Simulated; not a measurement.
## Si3N4 (P6_3/m): Cl_N, q = −1

Wanted: the geometry of Cl_N at charge −1 in Si3N4 (P6_3/m), and the states that it brings. We take a cell of 126 host atoms with 1 N taken out and 1 Cl put in.

Method: plane-wave PAW DFT, PBEsol; relaxation and single points of a defect supercell at fixed charge in a uniform background.

### Step 1. Set-up

The cell holds 126 atoms: 54 Si, 71 N and 1 Cl. Cell: a = 13.206 Å, b = 13.206 Å, c = 8.731 Å, α = 90.0°, β = 90.0°, γ = 120.0°. It derives from Si3N4 (space group P6_3/m). Nearest the centre at fractional (0.576, 0.453, 0.583): Cl83 at 0.00 Å, Si101 at 1.74 Å, Si59 at 1.74 Å, Si56 at 1.74 Å, N62 at 2.78 Å, N123 at 2.82 Å, N81 at 2.82 Å, N116 at 2.82 Å. The cell carries charge −1.

Screening for the image-charge correction: ε∞ = (4.29, 4.29, 4.37), ε0 = (8.29, 8.29, 8.25), from a response run on this crystal (DFPT, PBEsol) at that run's own cell.

The cell's shortest repeat is 8.7 Å.

The run is spin-polarised, with the moment locked to 1 μB.

### Step 2. Geometry, PBEsol

Random displacements of about 0.05 Å break the site symmetry at the start, so that the relaxation can reach a distorted minimum if there is one. Forces are taken at one point at (¼, ¼, ¼). The cell holds 1 electron more than the neutral one, with a uniform background that keeps it neutral on the whole. The electron count is odd, so at least one spin is unpaired; this run locks the moment at 1 μB.

qm1_M1.relax/input.yaml reads:

```yaml
crystal:
  lattice:
    - [11.43668588, 6.60297367, 0.0]
    - [-11.43668588, 6.60297367, 0.0]
    - [0.0, 0.0, 8.73076733]
  atoms:
    - { symbol: Si, position: [0.01950046, 0.80655545, 0.25] }
    - { symbol: Si, position: [0.3528338, 0.47322211, 0.25] }
    - { symbol: Si, position: [0.68616713, 0.13988878, 0.25] }
    - { symbol: Si, position: [0.21294502, 0.01950046, 0.08333333] }
    - { symbol: Si, position: [0.54627835, 0.68616713, 0.08333333] }
    - { symbol: Si, position: [0.87961168, 0.3528338, 0.08333333] }
    - { symbol: Si, position: [0.13988878, 0.45372165, 0.08333333] }
    - { symbol: Si, position: [0.47322211, 0.12038832, 0.08333333] }
    - { symbol: Si, position: [0.80655545, 0.78705498, 0.08333333] }
    - { symbol: Si, position: [0.19344455, 0.21294502, 0.25] }
    - { symbol: Si, position: [0.52677789, 0.87961168, 0.25] }
    - { symbol: Si, position: [0.86011122, 0.54627835, 0.25] }
    - { symbol: Si, position: [0.12038832, 0.6471662, 0.25] }
    - { symbol: Si, position: [0.45372165, 0.31383287, 0.25] }
    - { symbol: Si, position: [0.78705498, 0.98049954, 0.25] }
    - { symbol: Si, position: [0.31383287, 0.86011122, 0.08333333] }
    - { symbol: Si, position: [0.6471662, 0.52677789, 0.08333333] }
    - { symbol: Si, position: [0.98049954, 0.19344455, 0.08333333] }
    - { symbol: "N", position: [0.0, 0.66666667, 0.25] }
    - { symbol: "N", position: [0.33333333, 0.33333333, 0.25] }
    - { symbol: "N", position: [0.66666667, 0.0, 0.25] }
    - { symbol: "N", position: [0.0, 0.33333333, 0.08333333] }
    - { symbol: "N", position: [0.33333333, 0.0, 0.08333333] }
    - { symbol: "N", position: [0.66666667, 0.66666667, 0.08333333] }
    - { symbol: "N", position: [0.21345843, 0.45653274, 0.25] }
    - { symbol: "N", position: [0.54679176, 0.12319941, 0.25] }
    - { symbol: "N", position: [0.8801251, 0.78986608, 0.25] }
    - { symbol: "N", position: [0.09025902, 0.8801251, 0.08333333] }
    - { symbol: "N", position: [0.42359235, 0.54679176, 0.08333333] }
    - { symbol: "N", position: [0.75692569, 0.21345843, 0.08333333] }
    - { symbol: "N", position: [0.12319941, 0.57640765, 0.08333333] }
    - { symbol: "N", position: [0.45653274, 0.24307431, 0.08333333] }
    - { symbol: "N", position: [0.78986608, 0.90974098, 0.08333333] }
    - { symbol: "N", position: [0.21013392, 0.09025902, 0.25] }
    - { symbol: "N", position: [0.54346726, 0.75692569, 0.25] }
    - { symbol: "N", position: [0.87680059, 0.42359235, 0.25] }
    - { symbol: "N", position: [0.1198749, 0.21013392, 0.08333333] }
    - { symbol: "N", position: [0.45320824, 0.87680059, 0.08333333] }
    - { symbol: "N", position: [0.78654157, 0.54346726, 0.08333333] }
    - { symbol: "N", position: [0.24307431, 0.78654157, 0.25] }
    - { symbol: "N", position: [0.57640765, 0.45320824, 0.25] }
    - { symbol: "N", position: [0.90974098, 0.1198749, 0.25] }
    - { symbol: Si, position: [0.01950046, 0.80655545, 0.58333333] }
    - { symbol: Si, position: [0.3528338, 0.47322211, 0.58333333] }
    - { symbol: Si, position: [0.68616713, 0.13988878, 0.58333333] }
    - { symbol: Si, position: [0.21294502, 0.01950046, 0.41666667] }
    - { symbol: Si, position: [0.54627835, 0.68616713, 0.41666667] }
    - { symbol: Si, position: [0.87961168, 0.3528338, 0.41666667] }
    - { symbol: Si, position: [0.13988878, 0.45372165, 0.41666667] }
    - { symbol: Si, position: [0.47322211, 0.12038832, 0.41666667] }
    - { symbol: Si, position: [0.80655545, 0.78705498, 0.41666667] }
    - { symbol: Si, position: [0.19344455, 0.21294502, 0.58333333] }
    - { symbol: Si, position: [0.52677789, 0.87961168, 0.58333333] }
    - { symbol: Si, position: [0.86011122, 0.54627835, 0.58333333] }
    - { symbol: Si, position: [0.12038832, 0.6471662, 0.58333333] }
    - { symbol: Si, position: [0.45372165, 0.31383287, 0.58333333] }
    - { symbol: Si, position: [0.78705498, 0.98049954, 0.58333333] }
    - { symbol: Si, position: [0.31383287, 0.86011122, 0.41666667] }
    - { symbol: Si, position: [0.6471662, 0.52677789, 0.41666667] }
    - { symbol: Si, position: [0.98049954, 0.19344455, 0.41666667] }
    - { symbol: "N", position: [0.0, 0.66666667, 0.58333333] }
    - { symbol: "N", position: [0.33333333, 0.33333333, 0.58333333] }
    - { symbol: "N", position: [0.66666667, 0.0, 0.58333333] }
    - { symbol: "N", position: [0.0, 0.33333333, 0.41666667] }
    - { symbol: "N", position: [0.33333333, 0.0, 0.41666667] }
    - { symbol: "N", position: [0.66666667, 0.66666667, 0.41666667] }
    - { symbol: "N", position: [0.21345843, 0.45653274, 0.58333333] }
    - { symbol: "N", position: [0.54679176, 0.12319941, 0.58333333] }
    - { symbol: "N", position: [0.8801251, 0.78986608, 0.58333333] }
    - { symbol: "N", position: [0.09025902, 0.8801251, 0.41666667] }
    - { symbol: "N", position: [0.42359235, 0.54679176, 0.41666667] }
    - { symbol: "N", position: [0.75692569, 0.21345843, 0.41666667] }
    - { symbol: "N", position: [0.12319941, 0.57640765, 0.41666667] }
    - { symbol: "N", position: [0.45653274, 0.24307431, 0.41666667] }
    - { symbol: "N", position: [0.78986608, 0.90974098, 0.41666667] }
    - { symbol: "N", position: [0.21013392, 0.09025902, 0.58333333] }
    - { symbol: "N", position: [0.54346726, 0.75692569, 0.58333333] }
    - { symbol: "N", position: [0.87680059, 0.42359235, 0.58333333] }
    - { symbol: "N", position: [0.1198749, 0.21013392, 0.41666667] }
    - { symbol: "N", position: [0.45320824, 0.87680059, 0.41666667] }
    - { symbol: "N", position: [0.78654157, 0.54346726, 0.41666667] }
    - { symbol: "N", position: [0.24307431, 0.78654157, 0.58333333] }
    - { symbol: Cl, position: [0.57640765, 0.45320824, 0.58333333] }
    - { symbol: "N", position: [0.90974098, 0.1198749, 0.58333333] }
    - { symbol: Si, position: [0.01950046, 0.80655545, 0.91666667] }
    - { symbol: Si, position: [0.3528338, 0.47322211, 0.91666667] }
    - { symbol: Si, position: [0.68616713, 0.13988878, 0.91666667] }
    - { symbol: Si, position: [0.21294502, 0.01950046, 0.75] }
    - { symbol: Si, position: [0.54627835, 0.68616713, 0.75] }
    - { symbol: Si, position: [0.87961168, 0.3528338, 0.75] }
    - { symbol: Si, position: [0.13988878, 0.45372165, 0.75] }
    - { symbol: Si, position: [0.47322211, 0.12038832, 0.75] }
    - { symbol: Si, position: [0.80655545, 0.78705498, 0.75] }
    - { symbol: Si, position: [0.19344455, 0.21294502, 0.91666667] }
    - { symbol: Si, position: [0.52677789, 0.87961168, 0.91666667] }
    - { symbol: Si, position: [0.86011122, 0.54627835, 0.91666667] }
    - { symbol: Si, position: [0.12038832, 0.6471662, 0.91666667] }
    - { symbol: Si, position: [0.45372165, 0.31383287, 0.91666667] }
    - { symbol: Si, position: [0.78705498, 0.98049954, 0.91666667] }
    - { symbol: Si, position: [0.31383287, 0.86011122, 0.75] }
    - { symbol: Si, position: [0.6471662, 0.52677789, 0.75] }
    - { symbol: Si, position: [0.98049954, 0.19344455, 0.75] }
    - { symbol: "N", position: [0.0, 0.66666667, 0.91666667] }
    - { symbol: "N", position: [0.33333333, 0.33333333, 0.91666667] }
    - { symbol: "N", position: [0.66666667, 0.0, 0.91666667] }
    - { symbol: "N", position: [0.0, 0.33333333, 0.75] }
    - { symbol: "N", position: [0.33333333, 0.0, 0.75] }
    - { symbol: "N", position: [0.66666667, 0.66666667, 0.75] }
    - { symbol: "N", position: [0.21345843, 0.45653274, 0.91666667] }
    - { symbol: "N", position: [0.54679176, 0.12319941, 0.91666667] }
    - { symbol: "N", position: [0.8801251, 0.78986608, 0.91666667] }
    - { symbol: "N", position: [0.09025902, 0.8801251, 0.75] }
    - { symbol: "N", position: [0.42359235, 0.54679176, 0.75] }
    - { symbol: "N", position: [0.75692569, 0.21345843, 0.75] }
    - { symbol: "N", position: [0.12319941, 0.57640765, 0.75] }
    - { symbol: "N", position: [0.45653274, 0.24307431, 0.75] }
    - { symbol: "N", position: [0.78986608, 0.90974098, 0.75] }
    - { symbol: "N", position: [0.21013392, 0.09025902, 0.91666667] }
    - { symbol: "N", position: [0.54346726, 0.75692569, 0.91666667] }
    - { symbol: "N", position: [0.87680059, 0.42359235, 0.91666667] }
    - { symbol: "N", position: [0.1198749, 0.21013392, 0.75] }
    - { symbol: "N", position: [0.45320824, 0.87680059, 0.75] }
    - { symbol: "N", position: [0.78654157, 0.54346726, 0.75] }
    - { symbol: "N", position: [0.24307431, 0.78654157, 0.91666667] }
    - { symbol: "N", position: [0.57640765, 0.45320824, 0.91666667] }
    - { symbol: "N", position: [0.90974098, 0.1198749, 0.91666667] }
  host:
    repeats: [1, 1, 3]
    atoms:
      - { symbol: Si, position: [0.01950046, 0.80655545, 0.75] }
      - { symbol: Si, position: [0.3528338, 0.47322211, 0.75] }
      # ... 40 more atoms of the perfect host
total_charge: -1
basis:
  ecutwfc: 420
  xc_grid: 2
hamiltonian:
  xc: pbesol
  pseudopotentials: { kind: paw, paw: { folder: soft_1 }, xc_functional: pbe }
kpoints:
  mp_grid: { grid: [1, 1, 1], shift: [0.25, 0.25, 0.25] }
magnetization:
  spin_polarized: true
  initial_magnetization: 1
  spin_locking: { lock_magnetization: hard }
scf:
  occupations: { method: fixed }
  max_iter: 60
output:
  forces: true
  charged_corrections:
    epsilon: [4.29, 4.29, 4.37]
    static_epsilon: [8.29, 8.29, 8.25]
    defect_position: [0.576408, 0.453208, 0.583333]
relax:
  f_tol: 0.02
  max_steps: 80
  random_displacement: { amplitude: 0.05, seed: 2178 }
checkpoint:
  write: "../qm1_M1.relax.run"
  compress: false
  write_wavefunctions: true
  write_every: 100000
```

The run is started by

```bash
$ dft run input.yaml --threads 4 --pin off --max-ram 15073MiB --backend cpu --events-out ev --progress --plain --runs-dir out
```

Numbers of over 12 decimals in the logs are rounded to 6 here.

Log:

```text
[... repeated set-up lines and file paths are left out, and long positions are rounded to six places ...]
Engine: dft, x86_64-unknown-linux-gnu
Pseudopotentials: kind: paw
Pseudopotential: Si, paw, valence charge 4, recommended cutoff 420 eV (normal), soft_1/Si.paw
Pseudopotential: N, paw, valence charge 5, recommended cutoff 420 eV (normal), soft_1/N.paw
Pseudopotential: Cl, paw, valence charge 7, recommended cutoff 420 eV (normal), soft_1/Cl.paw
Functional definition: PBEsol
  exchange = pbesol_x
  correlation = pbesol_c
Crystal: 126 atoms, lattice volume = 1318.628 Å³
Basis set: ecut = 420 eV, 25805 PW (Γ), exchange–correlation on 180×180×120 points (8 copies of the dense FFT grid, shifted against one another)
Bands: 416, of which v1, the nominal top of the filled ones, is band 290 counted from 1 (289 counted from 0)
Symmetry: 1 space group operations
k-points: 1
Non-local potential: Si, projectors of the file, l = 0: 2, l = 1: 2, l = 2: 1
Non-local potential: N, projectors of the file, l = 0: 2, l = 1: 2, l = 2: 1
Non-local potential: Cl, projectors of the file, l = 0: 2, l = 1: 2, l = 2: 1
PAW form: soft (Blöchl's): semilocal exchange-correlation on the pseudo side does not see the compensation charge
PAW frozen core: Si, regenerated for the run's functional, and the local potential with it (the file was generated under x = pbe(κ = 0.804, μ = 0.219515), c = pbe(β = 0.066725))
PAW frozen core: N, regenerated for the run's functional, and the local potential with it (the file was generated under x = pbe(κ = 0.804, μ = 0.219515), c = pbe(β = 0.066725))
PAW frozen core: Cl, regenerated for the run's functional, and the local potential with it (the file was generated under x = pbe(κ = 0.804, μ = 0.219515), c = pbe(β = 0.066725))
PAW one-centre angular grid: Si, 110 points (default); XC on 64 Gauss nodes
PAW one-centre angular grid: N, 110 points (default); XC on 64 Gauss nodes
PAW one-centre angular grid: Cl, 110 points (default); XC on 64 Gauss nodes
Initial density: superposition of atomic densities (chi_scale 0.1, normalization cell, long waves kept (reshape's long-wave potential 0.10 eV rms))
Starting moments: Σ|m| = 1 μB on 126 of 126 sites
Initial wavefunctions: pseudopotential atomic-orbital guess
Functional: x = pbesol(κ = 0.804, μ = 0.123457), c = pbesol(β = 0.046)
SCF iter   1: F=—  HF=-61710.071242 eV  |F-HF|=—  |Δ(HF+E_count)|=         —  Δρ=7.31e-2 (↑7.25e-2 ↓7.31e-2)  dr2=2.96e2  dr2_m=4.71e-2  M=1.000 μB ∫|m|=1.006 μB  β_m=0.30  ethr=3.10e-3  ⟨swp⟩=7.0  Hψ=3318  notcnv=0  defer=244
preconditioner: auto → Resta (q_TF=auto, 2.379 Å⁻¹)  ε∞=3.6  [insulator: Δε(μ)=0.029 eV  Ē_g=15.356 eV  n_scr=282 (ndim 8)  ℏωp=24.6 eV  f_vac=0.010  ε∞_Penn≈3.6]
spin=Collinear: Resta preconditioning applied to the charge; magnetization (m = ρ↑ − ρ↓) channel mixes plain (no charge-response kernel on spin).
SCF iter   2: F=—  HF=-61638.633680 eV  |F-HF|=—  |Δ(HF+E_count)|=    7.14e1  Δρ=3.76e-2 (↑3.72e-2 ↓3.76e-2)  dr2=7.52e1  dr2_m=3.89e-2  M=1.000 μB ∫|m|=1.010 μB  β_m=0.44  ethr=3.10e-3  ⟨swp⟩=3.5  Hψ=1438  notcnv=0  defer=248
SCF iter   3: F=—  HF=-61617.392567 eV  |F-HF|=—  |Δ(HF+E_count)|=    2.12e1  Δρ=1.39e-2 (↑1.39e-2 ↓1.39e-2)  dr2=5.29e0  dr2_m=1.05e-2  M=1.000 μB ∫|m|=1.035 μB  β_m=0.68  ethr=3.10e-3  ⟨swp⟩=3.0  Hψ=1445  notcnv=0  defer=248
SCF iter   4: F=—  HF=-61616.575418 eV  |F-HF|=—  |Δ(HF+E_count)|=   8.17e-1  Δρ=3.61e-3 (↑2.41e-3 ↓3.61e-3)  dr2=8.51e-1  dr2_m=1.76e-2  M=1.000 μB ∫|m|=1.063 μB  β_m=0.60  ethr=9.14e-4  ⟨swp⟩=5.0  Hψ=1388  notcnv=0  defer=248
SCF iter   5: F=—  HF=-61616.478929 eV  |F-HF|=—  |Δ(HF+E_count)|=   9.65e-2  Δρ=1.25e-3 (↑8.16e-4 ↓1.25e-3)  dr2=7.18e-2  dr2_m=2.54e-3  M=1.000 μB ∫|m|=1.073 μB  β_m=0.80  ethr=1.47e-4  ⟨swp⟩=4.5  Hψ=1317  notcnv=0  defer=249
[...]
Magnetization: 1.0000 μB (290.0000 up, 289.0000 down)
Absolute magnetization: 1.0657 μB (∫|ρ↑−ρ↓|, with the PAW one-centre terms)
Spin contamination: 0.0028 ħ² per cell (⟨S²⟩ above its minimum at these occupations)
Per-site moments (μB) at R_I (Å): [(9.667240954670201e-5, 0.714014), (-1.2070023970120863e-6, 0.711121), (-3.2542978285106657e-6, 0.715762), [... 123 left out ...]
Free energy (F): -61630.845561 eV
Harris-Foulkes:  -61630.845561 eV  (|F-HF|=1.05e-9)
Internal energy: -61630.845561 eV  (E = F + TS)
E sigma→0 (E₀):  -61630.845561 eV
Fermi energy:    9.832435 (↑ 9.832435, ↓ 8.304152) eV
--- Per-component energies (eV) ---
  E_band       = 570.979133
  E_kinetic    = 11983.948598
  E_local      = -17842.510003  (includes V_loc(G=0)·N_el)
  E_nonlocal   = 3670.393595
  E_hartree    = 6261.977815
  E_xc         = -7430.776961
  E_vxc        = -8185.112342  (∫ρ·V_xc dr)
  E_paw        = -36312.270084  (= ΣΔE_a)
  E_vpaw       = -1579.760355  (= ΣTr[D̂ρ^β])
  E_aug_tail   = 0.063738  (compensation charges beyond the density's cutoff)
  E_ewald      = -21965.449985
  E_core_change = 3.777726  (= ΣΔE_core)
  E_smearing   = -0.000000  (= −TS)
  E_closure    = -0.000000  (closes the sum)
  E_deformation_potential = -16.361554  (in the stress; not in F)
  Σ components = -61630.845561   (vs F -61630.845561, Δ=0.00e0)
--- Forces (eV/Å), atoms counted from 1 ---
  atom   1  Si     0.00414888     0.00053248     0.00006982
  atom   2  Si    -0.00294862    -0.00090423     0.00090116
  [... 53 atoms left out ...]
  atom  56  Si     0.01845430     0.00782157    -0.01185757
  [... 2 atoms left out ...]
  atom  59  Si    -0.00340251     0.00522118    -0.00223299
  [... 2 atoms left out ...]
  atom  62  N     -0.00338833    -0.00392169     0.00201047
  [... 11 atoms left out ...]
  atom  74  N      0.00395482     0.00280498    -0.00653660
  [... 6 atoms left out ...]
  atom  81  N     -0.00016627    -0.00830006     0.00732371
  [... 1 atom left out ...]
  atom  83  Cl    -0.00465806    -0.01273987     0.00965121
  [... 17 atoms left out ...]
  atom 101  Si     0.00566972     0.00639595     0.00244096
  [... 6 atoms left out ...]
  atom 108  N     -0.00202310    -0.00394981     0.00084128
  [... 7 atoms left out ...]
  atom 116  N     -0.00207732    -0.00557909     0.00550423
  [... 6 atoms left out ...]
  atom 123  N     -0.00822238    -0.00158190    -0.00194643
  [... 3 atoms left out ...]
  max |Σ_I F_I| component: 7.31e-6 eV/Å
--- Charged-cell corrections in eV (Makov–Payne, q = -1.000 e, ε = [8.290, 8.290, 8.250]) ---
  F (periodic)     = -61630.845561  (uncorrected; the corrections below are reported, never added to it)
  E_corr1          = +0.218289  (monopole, q²α_M/2ε̄L, of the cell on which ε is isotropic)
  F Makov-Payne    = -61630.627272  (F + E_corr1; no measured alignment; for a localised charge, not one spread in a band: unchecked)
  no potential alignment in this run, which stands beside a crystal: run the host's input off dft write-host-input, and read the two finished runs by dft place-levels (neither reads a slab, a wire or a sheet, whose cell leaves a vacuum)
--- Band table (eV) ---
  k-point 0 ↑: bands = ["-9.7484", "-9.6115", "-9.5123", "-9.1125", [... 408 left out ...] "17.2180", "17.2302", "17.2583", "17.2774"]
  k-point 0 ↓: bands = ["-9.7454", "-9.6103", "-9.5048", "-9.1098", [... 408 left out ...] "17.2282", "17.2372", "17.2669", "17.2869"]
--- Relaxed structure (29 steps of the walk, 27 accepted, 0 SCFs on fresh bases) ---
  F+E_penalty+E_count = -61630.84556114 eV   max|allowed force component| = 1.845e-2 eV/Å
  atoms:
    - { symbol: Si, position: [0.019433, 0.807974, 0.248968] }
    - { symbol: Si, position: [0.352776, 0.474674, 0.250893] }
    [... 53 atoms left out ...]
    - { symbol: Si, position: [0.464154, 0.319848, 0.598865] }
    [... 2 atoms left out ...]
    - { symbol: Si, position: [0.653323, 0.533270, 0.422299] }
    [... 2 atoms left out ...]
    - { symbol: N, position: [0.337769, 0.336558, 0.586698] }
    [... 11 atoms left out ...]
    - { symbol: N, position: [0.441896, 0.237932, 0.423580] }
    [... 6 atoms left out ...]
    - { symbol: N, position: [0.797587, 0.561376, 0.411309] }
    [... 1 atom left out ...]
    - { symbol: Cl, position: [0.653461, 0.346727, 0.561564] }
    [... 17 atoms left out ...]
    - { symbol: Si, position: [0.632704, 0.516190, 0.734394] }
    [... 6 atoms left out ...]
    - { symbol: N, position: [0.661145, 0.662945, 0.746228] }
    [... 7 atoms left out ...]
    - { symbol: N, position: [0.444864, 0.233155, 0.760837] }
    [... 6 atoms left out ...]
    - { symbol: N, position: [0.783409, 0.548729, 0.746469] }
    [... 3 atoms left out ...]
[key lines of the parts left out:]
SCF converged after 7 iterations
```

Elapsed: 17 min, on 4 threads of Intel Xeon Platinum 8124M at 3.00GHz (Skylake/Cascade Lake), shared host; peak memory 5.6 GiB; 65 min of CPU time.

The steps of the relaxation (22 of 29):

```tsv
step	energy less that of the first step (eV)	largest force component (eV/Å)
1	0.0000	12.4675
2	-5.7739	4.0420
4	-9.1857	2.3290
5	-9.9455	1.3133
6	-10.3044	1.7983
8	-10.3486	0.8512
9	-10.4558	0.1388
10	-10.4662	0.1911
12	-10.7020	1.1873
13	-11.0669	1.7720
14	-11.5084	1.7596
16	-12.3676	1.0681
17	-12.7767	0.9124
18	-13.2691	1.4790
20	-14.1488	0.4237
21	-14.1437	1.0657
22	-14.2902	0.1134
24	-14.3222	0.1273
25	-14.3274	0.0841
26	-14.3309	0.0713
28	-14.3333	0.0229
29	-14.3336	0.0185
```

Relaxation steps 8, 21 were tried and not accepted.

The atoms that moved most (Å, from the sites as typed, ahead of the random displacement, the mean shift of all atoms taken out):

```tsv
atom	dx	dy	dz	length
Cl83	2.101	-0.191	-0.193	2.119
Si101	-0.042	-0.162	-0.139	0.218
N81	-0.076	0.195	-0.050	0.215
Si56	0.053	0.112	0.132	0.181
N74	-0.106	-0.127	0.057	0.175
N116	-0.018	-0.139	0.091	0.167
N68	0.060	-0.153	0.032	0.167
N78	0.046	0.133	-0.006	0.141
```

The largest force component ends at 0.0185 eV/Å, within the tolerance of 0.02 eV/Å. The energy fell by 14.33 eV, counted from the randomly displaced start.

Neighbours of Cl83 at the end:

```tsv
atom	distance (Å)
Si56	2.365
Si54	2.690
N74	2.703
N78	2.729
N68	2.730
Si59	2.748
Si101	2.824
N81	2.826
N123	2.844
```

Among the bonds that opened: Cl83–Si101 1.74 to 2.82 Å; Cl83–Si59 1.74 to 2.75 Å.

(Part 1 of 2 ends here.)

[Logs are printed without paths, hosts, clocks, repeated set-up lines and the standing remarks that a program may print on its own settings, such as how far it seeks lower states.]

[Hosts, paths, dates, database ids (printed as entryN), source tags and the programs' standing remarks are cut or masked in the printed files.]

[A defect's name tells the site on which it was built; relaxed atoms can leave that site.]

[For some hosts the program warned that the k-mesh of the response run may be too coarse for force constants and the static dielectric constant; such warnings are not shown here.]
